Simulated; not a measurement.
# Na2WO4 (Fd-3m): V_Na, q = +1, part 2 of 2

Wanted: the geometry of V_Na at charge +1 in Na2WO4 (Fd-3m), and the states that it brings. We take a cell of 56 host atoms with 1 Na taken out.

Plane-wave PAW DFT, PBEsol; relaxation and single points of a defect supercell at fixed charge in a uniform background.

So far: The starting structure; Geometry, PBEsol.

### Step 3. Levels and charges at this geometry

Level of this step: plane-wave PAW DFT, PBEsol; single point of a charged defect supercell on the structure relaxed with PBEsol.

Defect states can disperse in a cell of this size, so the energy is taken again at a 2×2×2 shifted mesh, on the relaxed structure. This run also reports how far each state near the gap is spread.

The sampling is now a 2×2×2 shifted mesh.

Input file qp1.point/input.yaml:

```yaml
crystal:
  checkpoint: "../qp1.relax_smeared.run"
  host: checkpoint
total_charge: 1
basis:
  ecutwfc: 420
  xc_grid: 2
hamiltonian:
  xc: pbesol
kpoints:
  mp_grid: { grid: [2, 2, 2], shift: [0.5, 0.5, 0.5] }
scf:
  occupations: { method: fermi_dirac, width: 0.01 }
  max_iter: 80
output:
  forces: true
  eigenvalues: true
  charged_corrections:
    epsilon: 2.87
    static_epsilon: 6.09
    defect_position: [0.875, 0.375, 0.625]
  eigenstates: { localisation: true }
  populations: true
  band_densities: [{ bands: [v1, v1] }, { bands: [c1, c1] }]
  write_density: true
  write_potential: true
  volumetric_format: npy
checkpoint:
  read: "../qp1.relax_smeared.run"
  write: "../qp1.point.run"
  compress: false
  write_wavefunctions: false
  write_every: 100000
```

The run is started by

```console
$ dft run input.yaml --threads 4 --pin off --max-ram 7536MiB --backend cpu --events-out ev --progress --plain --runs-dir out
```

Numbers of over 12 decimals in the logs are rounded to 6 here.

Output:

```text
[...]
crystal.checkpoint: the structure is that of <dir>, a `relax` run, at its step 5: its result, under pbesol at a charge of 1 e; 55 atoms read, 0 with a starting moment; crystal.structure_sha256 for this input is
[...]
Crystal: 55 atoms, lattice volume = 755.835 Å³
Basis set: ecut = 420 eV, 14771 PW (Γ), exchange–correlation on 128×128×128 points (8 copies of the dense FFT grid, shifted against one another)
Bands: 274, of which v1, the nominal top of the filled ones, is band 219 counted from 1 (218 counted from 0)
Symmetry: 1 space group operations
[...]
k-points: 4 of 8 (time reversal used)
[...]
Stability of the state it starts from, as read at its close in the unpolarized treatment: not read negative (Ritz values of 1 − χ₀K, real part plus size of imaginary part, from 1.0 to 1.4, by its mixing steps under no symmetry)
[...]
iter 1 solved again at ethr=1.66e-5 eV; its pass at ethr=3.10e-3 eV (dr2=7.29e-2 eV) is discarded
[...]
SCF iter  19: F=-122176.293882 eV  HF=-122176.293882 eV  |F-HF|=3.11e-8  |Δ(HF+E_count)|=   7.29e-9  Δρ=1.79e-6  dr2=3.67e-8  ethr=2.28e-11  ⟨swp⟩=8.0  Hψ=5694  notcnv=0
SCF 1 converged in 19 iterations: F = -122176.293882 eV  dr2 = 3.67e-8
[...]
SCF converged after 19 iterations
Free energy (F): -122176.293882 eV
[...]
Internal energy: -122176.259591 eV  (E = F + TS)
E sigma→0 (E₀):  -122176.276736 eV
Entropy (-TS):   -0.034292 eV (-0.623 meV/atom)
Fermi energy:    4.003012 eV
[...]
--- Forces (eV/Å), atoms counted from 1 ---
  atom   1  Na    -0.00191754    -0.00068676    -0.00062231
  atom   2  Na     0.00316462     0.00700147     0.00014276
  atom   3  Na     0.00284412    -0.00034349     0.00001359
  [... 3 atoms left out ...]
  atom   7  Na     0.00087766     0.00146123     0.00052103
  [... 5 atoms left out ...]
  atom  13  Na     0.00149262     0.00209989    -0.00785876
  atom  14  Na    -0.00304300    -0.00276841     0.00883337
  [... 12 atoms left out ...]
  atom  27  O      0.00809446     0.01036395     0.01153937
  atom  28  O      0.01490952     0.00837617     0.01065944
  [... 9 atoms left out ...]
  atom  38  O     -0.00431461    -0.00859890    -0.00793760
  [... 3 atoms left out ...]
  atom  42  O     -0.01134384    -0.01377339    -0.00896973
  [... 3 atoms left out ...]
  atom  46  O     -0.01273637    -0.00928781    -0.00648871
  [... 7 atoms left out ...]
  atom  54  O      0.00693193     0.00825741     0.00801791
  [... 1 atom left out ...]
  max |Σ_I F_I| component: 3.12e-5 eV/Å
--- Charged-cell corrections in eV (Makov–Payne, q = +1.000 e, ε = 2.870 of the electrons, 6.090 with the ions) ---
[...]
E_corr1          = +0.781392  (monopole, q²α_M/2εL)
  F Makov-Payne    = n/a  (the rows are of the electrons' constant alone; dft place-levels tells what screens the charge)
[...]
--- Band table (eV) ---
[...]
[... further k-points left out ...]
--- Löwdin populations: 55 sites ---
  site symbol       q [e]
     0     Na      8.2558
     1     Na      8.2580
     2     Na      8.2558
  [... 3 atoms left out ...]
     6     Na      8.2558
  [... 5 atoms left out ...]
    12     Na      8.2553
    13     Na      8.2553
  [... 12 atoms left out ...]
    26      O      6.6355
    27      O      6.6355
  [... 9 atoms left out ...]
    37      O      6.6348
  [... 3 atoms left out ...]
    41      O      6.6353
  [... 3 atoms left out ...]
    45      O      6.6356
  [... 7 atoms left out ...]
    53      O      6.6350
  [... 1 atom left out ...]
  spilling = 0.004503 (of n_electrons = 438.000000)
--- Band densities, each state counted as filled ---
  window                                       electrons  max residual (eV)  cut levels
  bands: [v1, v1]                               2.000000             3.5e-9           1
  bands: [c1, c1]                               2.000000             2.8e-9           0
```

Wall time 92 s (4 threads of Arm Neoverse V1, shared host); peak memory 3.8 GiB; 6 min of CPU time.

The column dr2 measures how far the density is from self-consistency, as an energy; F and HF (Harris–Foulkes) agree once it is small.

Under PBEsol at a 2×2×2 shifted mesh the largest force component on this structure is 0.07 eV/Å.

States next to the filling edge at the first k-point, on the run's own zero (eigenstates.tsv). The participation number counts the atoms that a state is spread over, of 55; bands count from 0.

| spin | band | energy (eV) | occupation | participation | largest share on | share |
| --- | --- | --- | --- | --- | --- | --- |
| both | 214 | 3.927 | 2.00 | 23.2 | O50 | 0.10 |
| both | 215 | 3.945 | 1.99 | 26.8 | O46 | 0.06 |
| both | 216 | 3.947 | 1.99 | 17.5 | O38 | 0.12 |
| both | 217 | 3.989 | 1.61 | 25.0 | O38 | 0.09 |
| both | 218 | 3.990 | 1.59 | 28.9 | O38 | 0.05 |
| both | 219 | 4.007 | 0.78 | 24.1 | O28 | 0.06 |
| both | 220 | 9.348 | 0.00 | 15.4 | W17 | 0.15 |
| both | 221 | 9.353 | 0.00 | 18.8 | W17 | 0.13 |
| both | 222 | 9.373 | 0.00 | 22.1 | W22 | 0.09 |
| both | 223 | 9.380 | 0.00 | 21.8 | W21 | 0.09 |
| both | 224 | 9.384 | 0.00 | 22.4 | W18 | 0.08 |

Valence electrons by atom (Löwdin), nearest atoms first, with the excess over far atoms of the same element, which can also hold differences between inequivalent host sites (the log counts sites from 0):

```csv
atom,distance from the centre (Å),electrons,excess
O42,2.51,6.635,-0.071
O46,2.51,6.636,-0.070
O28,2.52,6.636,-0.070
O54,2.52,6.635,-0.071
O27,2.52,6.635,-0.070
O38,2.52,6.635,-0.071
Na14,3.08,8.255,-0.004
Na13,3.09,8.255,-0.004
```

Electrostatic potential energy in the ac plane at fractional y = 0.375, through the centre, with atoms of Na and O within 0.45 Å of it. With pseudopotentials it is smooth inside the atoms' cores, unlike the true potential.

Ten even steps from '_' (-44 eV) to '@' (12 eV), each cell a mean:
```
%%%%%%@@@@@@@@@@@@@@@@@@@@@@@@%%%%%%@@@@@@@@##++##%%
%%%%@@@@@@@@@@@@%%++++%%@@@@%%**==++##@@@@##::__::##
@@@@@@@@@@@@@@%%==__..++@@@@##::____++%%@@##..__::##
@@@@@@@@@@@@%%%%==__..++@@@@##--____++%%@@@@++==**@@
@@@@@@@@@@%%%%%%##++++%%@@@@%%**==++##@@@@@@@@@@@@@@
@@@@@@@@%%%%####%%%%@@@@@@@@@@%%%%%%@@@@@@@@@@@@@@@@
@@@@@@%%##%%%%%%%%@@@@@@@@@@@@@@@@@@@@@@@@@@@@@@@@@@
@@@@##--::==%%%%%%@@@@@@@@@@%%++**%%@@@@@@@@@@@@@@@@
@@@@++..__--%%@@@@@@@@@@@@%%==....**@@@@@@@@@@@@@@@@
@@@@##--::++@@@@@@@@@@@@@@%%--__..++@@@@@@@@@@@@@@@@
@@@@@@%%%%@@@@@@@@@@@@%%%%%%**==++%%@@@@@@@@@@@@@@@@
@@@@@@@@@@@@@@@@@@@@@@%%####%%%%@@@@@@@@@@@@@@@@@@@@
@@%%####%%@@@@@@@@%%%%%%%%##%%%%@@@@@@@@@@@@@@@@@@@@
%%**::..==%%@@@@##--::++%%%%%%@@@@@@@@@@@@%%##%%@@@@
%%++____..##@@@@++..__--%%@@@@@@@@@@@@@@%%==..--##@@
%%**::..==%%@@@@##--::++@@@@@@@@@@@@@@@@##::__..**@@
@@%%####%%%%@@@@@@%%##@@@@@@@@@@@@%%%%%%%%++::==%%@@
@@@@@@@@@@@@@@@@@@@@@@@@@@@@@@@@@@%%%%##%%%%%%%%@@@@
@@@@@@@@@@@@@@@@%%%%%%%%@@@@@@@@%%%%%%##%%%%@@@@@@@@
@@%%++==**@@@@%%**----**%%@@@@**----##%%%%%%@@@@@@@@
@@**..__--%%@@%%--____--%%@@%%--__..++%%@@@@@@@@@@@@
%%**::..--%%@@%%++____==%%@@%%==..::##@@@@@@@@@@@@%%
%%%%**++%%@@@@@@%%****##%%@@@@%%##%%@@@@@@@@@@@@%%%%
##%%%%@@@@@@@@@@@@%%%%@@@@@@@@@@@@@@@@@@@@@@@@@@%%%%
```
Columns run along a (9.1 Å; values clipped at the 3rd and 97th percentile), rows up along c (9.1 Å). Atoms in or near the plane, at fractional coordinates: Na at (0.12, 0.38), Na at (0.64, 0.86), Na at (0.38, 0.12), O at (0.15, 0.64), O at (0.63, 0.13), O at (0.37, 0.87), O at (0.86, 0.35), O at (0.12, 0.12), O at (0.60, 0.61), O at (0.38, 0.38), O at (0.89, 0.90).

Valence density in the ac plane at fractional y = 0.375, through the centre, with atoms of Na and O within 0.45 Å of it. It is the smooth field of the valence electrons, not physical close to the nuclei.

Ten steps, logarithmic in the rise over the least value, from '0' (0 e/Å³) to '9' (17 e/Å³), each cell a mean:
```
21100000122100001100124543
21000002455310146521146764
10000013577521279951247764
10000013577521279851135542
00000112455310146520012221
00112222222100011100000000
01234322111000122100000000
01466531100002355310000000
02577631000013577520000000
01466521000013677520000000
01233210000112455310000000
00011100011122222100000000
01232001233321111000011100
14786202466531100000134321
15998312577631000001357641
14786202466521000002467752
01332001234310000012356531
00110000111100011112233320
01222100122100123322111100
13564211477411256642110000
24776312699721367752100001
24676311588611357642000001
23454210244200134421000111
22221100011000011110012222
```
Columns run along a (9.1 Å), rows up along c (9.1 Å). Atoms in or near the plane, at fractional coordinates: Na at (0.12, 0.38), Na at (0.64, 0.86), Na at (0.38, 0.12), O at (0.15, 0.64), O at (0.63, 0.13), O at (0.37, 0.87), O at (0.86, 0.35), O at (0.12, 0.12), O at (0.60, 0.61), O at (0.38, 0.38), O at (0.89, 0.90).

From the caveats of place-levels on the PBEsol run of this state at a 2×2×2 shifted mesh, each cut to its opening words:

- charge +1: how wide its charge is, is not read beside other atoms or cores, and a band state would take no correction

### Step 4. What came out

| Quantity | Value |
| --- | --- |
| charge | +1 |
| total moment | none, the run has no spin polarisation |
| energy over the lowest state of this charge, uncorrected | 0.05 eV |
| energy gained in the first finished relaxation of this state as set up | 1.56 eV, from the randomly displaced start |
| largest displacement from the ideal sites | 0.15 Å |
| atoms nearest to the centre | O 2.51, O 2.51, O 2.52, O 2.52, O 2.52, O 2.52 Å |
| states at the filling edge | filled in part |

In words: At charge +1 the cell relaxes by 1.56 eV from its start (a figure that depends in part on that start) in its first finished relaxation; after the last one (PBEsol) atoms stand up to 0.15 Å from the ideal sites. place-levels (PBEsol) holds charge +1 at 2 μB (lowest) and 0 μB (0.03 eV over the lowest), and puts (+1/0) at 0.00 eV (with band filling) above the valence top, with a gap of 4.98 eV. Another run of this charge, with another spin or start, lies 0.05 eV lower under PBEsol at a 2×2×2 shifted mesh, a margin that sampling or further relaxation can turn. The energy fell by 1.556 eV from the randomly displaced start; against the sites as typed, Na14 ends farthest off, by 0.15 Å, once the mean shift is taken out. Under PBEsol at a 2×2×2 shifted mesh, some levels at the filling edge are filled in part, under a smearing of 0.01 eV. Fixed occupations did not converge here, and a width of 0.01 eV did. Limits: PBEsol makes the gap too small and tends to spread out bound carriers; spin–orbit coupling, which can matter with heavy atoms, is left out.

[Logs are printed without paths, hosts, clocks, repeated set-up lines and the standing remarks that a program may print on its own settings, such as how far it seeks lower states.]

[Hosts, paths, dates, database ids (printed as entryN), source tags and the programs' standing remarks are cut or masked in the printed files.]

[A defect's name tells the site on which it was built; relaxed atoms can leave that site.]

[For some hosts the program warned that the k-mesh of the response run may be too coarse for force constants and the static dielectric constant; such warnings are not shown here.]
